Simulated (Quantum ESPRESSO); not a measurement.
# Ti (P6_3/mmc): phonons against volume, part 2 of 7

Aim: how the vibrations of Ti shift with volume, and the expansion that follows.

Measurements to reproduce:
- heat capacity C_P per formula unit 25.1 J/mol/K near room temperature (given in “High-Throughput Prediction of Finite-Temperature Properties using the Quasi-Harmonic Approximation”, 2016, arXiv:1603.06924)

Quantum ESPRESSO 7.5; DFT PBEsol, scalar-relativistic, plane waves, GBRV ultrasoft pseudopotentials.

So far. Step 2 (A first coarse run): The start is under -5.7 GPa at this level and looks like a metal on this mesh.

## (3) Relaxation

Phonons are second derivatives about a minimum, so cell and atoms are relaxed first, inside the symmetry of the start.

Contents of relax.in:

```
&control
   calculation = 'vc-relax'
   prefix = 'x'
   outdir = './tmp'
   pseudo_dir = './pseudo'
   tprnfor = .true.
   tstress = .true.
   forc_conv_thr = 2.0d-05
   etot_conv_thr = 1.0d-07
   nstep = 40
/
&system
   ibrav = 0
   nat = 2
   ntyp = 1
   ecutwfc = 40.0
   ecutrho = 240.0
   occupations = 'smearing'
   smearing = 'mv'
   degauss = 0.02
/
&electrons
   conv_thr = 1.0d-11
   mixing_beta = 0.7
   electron_maxstep = 100
/
&ions
/
&cell
   press_conv_thr = 0.1
/
ATOMIC_SPECIES
 Ti     47.8670  Ti.upf
CELL_PARAMETERS angstrom
     2.950000000    0.000000000    0.000000000
    -1.475000000    2.554774941    0.000000000
     0.000000000    0.000000000    4.680000000
ATOMIC_POSITIONS crystal
 Ti     0.333333333   0.666666667   0.250000000
 Ti     0.666666667   0.333333333   0.750000000
K_POINTS automatic
 15 15 8 0 0 0
```

Command:

```
> OMP_NUM_THREADS=1 mpirun -n 8 pw.x -nk 8 -in relax.in > relax.out
```

Output:

```text
[banner, memory and clock lines left out]
Program PWSCF v.7.5

     Message from routine setup:
     using ibrav=0 with symmetry is DISCOURAGED, use correct ibrav instead

     G-vector sticks info

     bravais-lattice index     =            0
     lattice parameter (alat)  =       5.5747  a.u.
     unit-cell volume          =     238.0220 (a.u.)^3
     number of atoms/cell      =            2
     number of atomic types    =            1
     number of electrons       =        24.00
     number of Kohn-Sham states=           16
     kinetic-energy cutoff     =      40.0000  Ry
     charge density cutoff     =     240.0000  Ry
     scf convergence threshold =      1.0E-11
     mixing beta               =       0.7000
     number of iterations used =            8  plain     mixing
     energy convergence thresh.=      1.0E-07
     force convergence thresh. =      2.0E-05
     press convergence thresh. =      1.0E-01
     Exchange-correlation= SLA  PW   PSX  PSC
                           (   1   4  10   8   0   0   0)
     nstep                     =           40

     celldm(1)=   5.574692  celldm(2)=   0.000000  celldm(3)=   0.000000
     celldm(4)=   0.000000  celldm(5)=   0.000000  celldm(6)=   0.000000

     crystal axes: (cart. coord. in units of alat)
               a(1) = (   1.000000   0.000000   0.000000 )
               a(2) = (  -0.500000   0.866025   0.000000 )
               a(3) = (   0.000000   0.000000   1.586441 )

     reciprocal axes: (cart. coord. in units 2 pi/alat)
               b(1) = (  1.000000  0.577350 -0.000000 )
               b(2) = (  0.000000  1.154701  0.000000 )
               b(3) = (  0.000000 -0.000000  0.630342 )

     PseudoPot. # 1 for Ti read from file:
     ./pseudo/Ti.upf
     Pseudo is Ultrasoft + core correction, Zval = 12.0
     Using radial grid of  851 points,  6 beta functions with:
                l(1) =   0
                l(2) =   0
                l(3) =   1
                l(4) =   1
                l(5) =   2
                l(6) =   2
     Q(r) pseudized with  6 coefficients,  rinner =    1.000   1.000   1.000
                                                       1.000   1.000

     atomic species   valence    mass     pseudopotential
     Ti               12.00    47.86700     Ti( 1.00)

     24 Sym. Ops., with inversion, found (12 have fractional translation)

   Cartesian axes

     site n.     atom                  positions (alat units)
         1        Ti     tau(   1) = (  -0.0000000   0.5773503   0.3966102  )
         2        Ti     tau(   2) = (   0.5000000   0.2886751   1.1898305  )

     number of k points=   135  Marzari-Vanderbilt smearing, width (Ry)=  0.0200

     Number of k-points >= 100: set verbosity='high' to print them.

     Dense  grid:    14989 G-vectors     FFT dimensions: (  27,  27,  48)

     Smooth grid:     8147 G-vectors     FFT dimensions: (  24,  24,  36)

     Check: negative core charge=   -0.000010

     Initial potential from superposition of free atoms

     starting charge      21.9999, renormalised to      24.0000

     negative rho (up, down):  3.093E-03 0.000E+00
     Starting wfcs are   20 randomized atomic wfcs

     per-process dynamical memory:    19.6 Mb

     Self-consistent Calculation

     iteration #  1     ecut=    40.00 Ry     beta= 0.70
     Davidson diagonalization with overlap
     ethr =  1.00E-02,  avg # of iterations =  3.9

     negative rho (up, down):  3.187E-03 0.000E+00

     total energy              =    -237.79298729 Ry
     estimated scf accuracy    <       1.28424537 Ry

     iteration #  2     ecut=    40.00 Ry     beta= 0.70
     Davidson diagonalization with overlap
     ethr =  5.35E-03,  avg # of iterations =  3.2

     negative rho (up, down):  2.398E-03 0.000E+00

     total energy              =    -238.15486985 Ry
     estimated scf accuracy    <       0.55021429 Ry

     iteration #  3     ecut=    40.00 Ry     beta= 0.70
     Davidson diagonalization with overlap
     ethr =  2.29E-03,  avg # of iterations =  2.2

     negative rho (up, down):  2.200E-03 0.000E+00

     total energy              =    -238.28566190 Ry
     estimated scf accuracy    <       0.00046313 Ry

     iteration #  4     ecut=    40.00 Ry     beta= 0.70
     Davidson diagonalization with overlap
     ethr =  1.93E-06,  avg # of iterations =  8.3

     negative rho (up, down):  2.203E-03 0.000E+00

     total energy              =    -238.28781689 Ry
     estimated scf accuracy    <       0.00283850 Ry

     iteration #  5     ecut=    40.00 Ry     beta= 0.70
     Davidson diagonalization with overlap
     ethr =  1.93E-06,  avg # of iterations =  4.0

     negative rho (up, down):  2.222E-03 0.000E+00

     total energy              =    -238.28811537 Ry
     estimated scf accuracy    <       0.00015375 Ry

     iteration #  6     ecut=    40.00 Ry     beta= 0.70
     Davidson diagonalization with overlap
     ethr =  6.41E-07,  avg # of iterations =  2.5

     negative rho (up, down):  2.229E-03 0.000E+00

     total energy              =    -238.28812717 Ry
     estimated scf accuracy    <       0.00001581 Ry

     iteration #  7     ecut=    40.00 Ry     beta= 0.70
     Davidson diagonalization with overlap
     ethr =  6.59E-08,  avg # of iterations =  4.0

     negative rho (up, down):  2.229E-03 0.000E+00

     total energy              =    -238.28813438 Ry
     estimated scf accuracy    <       0.00000207 Ry

     iteration #  8     ecut=    40.00 Ry     beta= 0.70
     Davidson diagonalization with overlap
     ethr =  8.62E-09,  avg # of iterations =  2.5

     negative rho (up, down):  2.228E-03 0.000E+00

     total energy              =    -238.28813451 Ry
     estimated scf accuracy    <       0.00000024 Ry

     iteration #  9     ecut=    40.00 Ry     beta= 0.70
     Davidson diagonalization with overlap
     ethr =  1.01E-09,  avg # of iterations =  4.3

     negative rho (up, down):  2.228E-03 0.000E+00

     total energy              =    -238.28813459 Ry
     estimated scf accuracy    <          2.6E-10 Ry

     iteration # 10     ecut=    40.00 Ry     beta= 0.70
     Davidson diagonalization with overlap
     ethr =  1.10E-12,  avg # of iterations =  6.9

     negative rho (up, down):  2.228E-03 0.000E+00

     total energy              =    -238.28813459 Ry
     estimated scf accuracy    <          4.6E-10 Ry

     iteration # 11     ecut=    40.00 Ry     beta= 0.70
     Davidson diagonalization with overlap
     ethr =  1.10E-12,  avg # of iterations =  2.0

     negative rho (up, down):  2.228E-03 0.000E+00

     total energy              =    -238.28813459 Ry
[...]
(criteria: energy <  1.0E-07 Ry, force <  2.0E-05 Ry/Bohr, cell <  1.0E-01 kbar)

     End of BFGS Geometry Optimization

     Final enthalpy           =    -238.2907395034 Ry

     File ./tmp/x.bfgs deleted, as requested
Begin final coordinates
     new unit-cell volume =    225.55433 a.u.^3 (    33.42370 Ang^3 )
     density =      4.75621 g/cm^3

CELL_PARAMETERS (angstrom)
   2.901716637  -0.000000000  -0.000000000
  -1.450858318   2.512960322   0.000000000
  -0.000000000   0.000000000   4.583676163

ATOMIC_POSITIONS (crystal)
Ti               0.3333333330        0.6666666670        0.2500000000
Ti               0.6666666670        0.3333333330        0.7500000000
End final coordinates

     Writing config-only to output data dir ./tmp/x.save/ :
     XML data file

     Final scf calculation at the relaxed structure.
     The G-vectors are recalculated for the final unit cell
     Results may differ from those at the preceding step.

     G-vector sticks info

     bravais-lattice index     =            0
     lattice parameter (alat)  =       5.5747  a.u.
     unit-cell volume          =     225.5543 (a.u.)^3
     number of atoms/cell      =            2
     number of atomic types    =            1
     number of electrons       =        24.00
     number of Kohn-Sham states=           16
     kinetic-energy cutoff     =      40.0000  Ry
     charge density cutoff     =     240.0000  Ry
     scf convergence threshold =      1.0E-13
     mixing beta               =       0.7000
     number of iterations used =            8  plain     mixing
     press convergence thresh. =      1.0E-01
     Exchange-correlation= SLA  PW   PSX  PSC
                           (   1   4  10   8   0   0   0)

     celldm(1)=   5.574692  celldm(2)=   0.000000  celldm(3)=   0.000000
     celldm(4)=   0.000000  celldm(5)=   0.000000  celldm(6)=   0.000000

     crystal axes: (cart. coord. in units of alat)
               a(1) = (   0.983633  -0.000000  -0.000000 )
               a(2) = (  -0.491816   0.851851   0.000000 )
               a(3) = (  -0.000000   0.000000   1.553789 )

     reciprocal axes: (cart. coord. in units 2 pi/alat)
               b(1) = (  1.016640  0.586957  0.000000 )
               b(2) = (  0.000000  1.173914 -0.000000 )
               b(3) = (  0.000000 -0.000000  0.643588 )

     PseudoPot. # 1 for Ti read from file:
     ./pseudo/Ti.upf
     Pseudo is Ultrasoft + core correction, Zval = 12.0
     Using radial grid of  851 points,  6 beta functions with:
                l(1) =   0
                l(2) =   0
                l(3) =   1
                l(4) =   1
                l(5) =   2
                l(6) =   2
     Q(r) pseudized with  6 coefficients,  rinner =    1.000   1.000   1.000
                                                       1.000   1.000

     atomic species   valence    mass     pseudopotential
     Ti               12.00    47.86700     Ti( 1.00)

     24 Sym. Ops., with inversion, found (12 have fractional translation)

   Cartesian axes

     site n.     atom                  positions (alat units)
         1        Ti     tau(   1) = (  -0.0000000   0.5679006   0.3884471  )
         2        Ti     tau(   2) = (   0.4918164   0.2839503   1.1653414  )

     number of k points=   135  Marzari-Vanderbilt smearing, width (Ry)=  0.0200

     Number of k-points >= 100: set verbosity='high' to print them.

     Dense  grid:    14245 G-vectors     FFT dimensions: (  27,  27,  48)

     Smooth grid:     7703 G-vectors     FFT dimensions: (  24,  24,  36)

     Check: negative core charge=   -0.000011

     Initial potential from superposition of free atoms

     starting charge      21.9999, renormalised to      24.0000

[...]
Starting wfcs are   20 randomized atomic wfcs

     per-process dynamical memory:    19.3 Mb

     Self-consistent Calculation

[...]
c_bands:  1 eigenvalues not converged
     c_bands:  2 eigenvalues not converged
     c_bands:  1 eigenvalues not converged
     c_bands:  2 eigenvalues not converged
[...]
total energy              =    -238.29070440 Ry
[...]
iteration #  6     ecut=    40.00 Ry     beta= 0.70
     Davidson diagonalization with overlap
     ethr =  2.38E-07,  avg # of iterations =  3.4

[...]
total energy              =    -238.29071304 Ry
     estimated scf accuracy    <       0.00000628 Ry

     iteration #  7     ecut=    40.00 Ry     beta= 0.70
     Davidson diagonalization with overlap
     ethr =  2.62E-08,  avg # of iterations =  3.7

[...]
total energy              =    -238.29071542 Ry
     estimated scf accuracy    <       0.00000027 Ry

     iteration #  8     ecut=    40.00 Ry     beta= 0.70
     Davidson diagonalization with overlap
     ethr =  1.12E-09,  avg # of iterations =  3.7

     negative rho (up, down):  2.111E-03 0.000E+00

     total energy              =    -238.29071544 Ry
     estimated scf accuracy    <       0.00000008 Ry

     iteration #  9     ecut=    40.00 Ry     beta= 0.70
     Davidson diagonalization with overlap
     ethr =  3.19E-10,  avg # of iterations =  2.5

     negative rho (up, down):  2.111E-03 0.000E+00

     total energy              =    -238.29071544 Ry
     estimated scf accuracy    <          7.6E-09 Ry

     iteration # 10     ecut=    40.00 Ry     beta= 0.70
     Davidson diagonalization with overlap
     ethr =  3.15E-11,  avg # of iterations =  3.9

     negative rho (up, down):  2.111E-03 0.000E+00

     total energy              =    -238.29071545 Ry
     estimated scf accuracy    <          2.5E-10 Ry

     iteration # 11     ecut=    40.00 Ry     beta= 0.70
     Davidson diagonalization with overlap
     ethr =  1.06E-12,  avg # of iterations =  3.7

     negative rho (up, down):  2.111E-03 0.000E+00

     total energy              =    -238.29071545 Ry
     estimated scf accuracy    <          1.3E-11 Ry

     iteration # 12     ecut=    40.00 Ry     beta= 0.70
     Davidson diagonalization with overlap
     ethr =  1.00E-13,  avg # of iterations =  3.8

     negative rho (up, down):  2.111E-03 0.000E+00

     total energy              =    -238.29071545 Ry
     estimated scf accuracy    <          3.2E-13 Ry

     iteration # 13     ecut=    40.00 Ry     beta= 0.70
     Davidson diagonalization with overlap
     ethr =  1.00E-13,  avg # of iterations =  1.0

     negative rho (up, down):  2.111E-03 0.000E+00

     End of self-consistent calculation

     Number of k-points >= 100: set verbosity='high' to print the bands.

     the Fermi energy is    13.8777 ev

!    total energy              =    -238.29071545 Ry
     estimated scf accuracy    <          2.5E-14 Ry
     smearing contrib. (-TS)   =       0.00001406 Ry
     internal energy E=F+TS    =    -238.29072950 Ry

     The total energy is F=E-TS. E is the sum of the following terms:
     one-electron contribution =     -77.71381770 Ry
     hartree contribution      =      47.34012694 Ry
     xc contribution           =     -35.78170858 Ry
     ewald contribution        =    -172.13533018 Ry

     convergence has been achieved in  13 iterations

     negative rho (up, down):  2.111E-03 0.000E+00

     Forces acting on atoms (cartesian axes, Ry/au):

     atom    1 type  1   force =     0.00000000    0.00000000    0.00000000
     atom    2 type  1   force =    -0.00000000   -0.00000000   -0.00000000

     Total force =     0.000000     Total SCF correction =     0.000000

     Computing stress (Cartesian axis) and pressure

     negative rho (up, down):  2.111E-03 0.000E+00
          total   stress  (Ry/bohr**3)                   (kbar)     P=       -0.08
  -0.00000050  -0.00000000  -0.00000000           -0.07       -0.00       -0.00
  -0.00000000  -0.00000050   0.00000000           -0.00       -0.07        0.00
   0.00000000   0.00000000  -0.00000061            0.00        0.00       -0.09

     XML data file, charge density, pseudopotentials, collected wavefunctions
```

Elapsed: 37 s, on 8 MPI ranks of Arm Neoverse V2, shared host.

The steps of the relaxation:

```
step  energy less that of the first step (eV)  largest force (eV/Å)  volume (Å³)
   1                                   0.0000                0.0000        35.27
   2                                  -0.0284                0.0000        34.23
   3                                  -0.0354                0.0000        33.36
   4                                  -0.0354                0.0000        33.42
   5                                  -0.0354                0.0000        33.43
   6                                  -0.0354                0.0000        33.43
   7                                  -0.0354                0.0000        33.43
   8                                  -0.0354                0.0000        33.42
   9                                  -0.0354                0.0000        33.42
  10                                  -0.0351                0.0000        33.42
```

```
conventional cell, symmetrised  before  after  change
                         a (Å)   2.950  2.902  -1.6 %
                         b (Å)   2.950  2.902  -1.6 %
                         c (Å)   4.680  4.584  -2.1 %
              volume (Å³/atom)   17.64  16.71  -5.2 %
```

Final coordinates:

```
CELL_PARAMETERS angstrom
2.90172 0.00000 0.00000
-1.45086 2.51296 0.00000
0.00000 0.00000 4.58368
ATOMIC_POSITIONS crystal
Ti 0.33333 0.66667 0.25000
Ti 0.66667 0.33333 0.75000
```

Numbers from this step:

| Property | Result |
| --- | --- |
| volume per atom | 16.71 Å³ |
| pressure | -0.007667 GPa |

After the last step pw.x solved the final cell once more on a basis chosen for it, which moves the energy without moving the atoms.

(Continued in part 3 of 7.)

[Logs are printed without paths, hosts, clocks, repeated set-up lines and the standing remarks that a program may print on its own settings, such as how far it seeks lower states.]

[Hosts, paths, dates, database ids (printed as entryN), source tags and the programs' standing remarks are cut or masked in the printed files.]

[A step with changed settings may run another functional than the one named; its input shows which.]

[Pressures of single members of a volume series are the stress at the run's cutoff; with an incomplete basis they can lie off −dE/dV of the same runs, and they are not shown converged.]
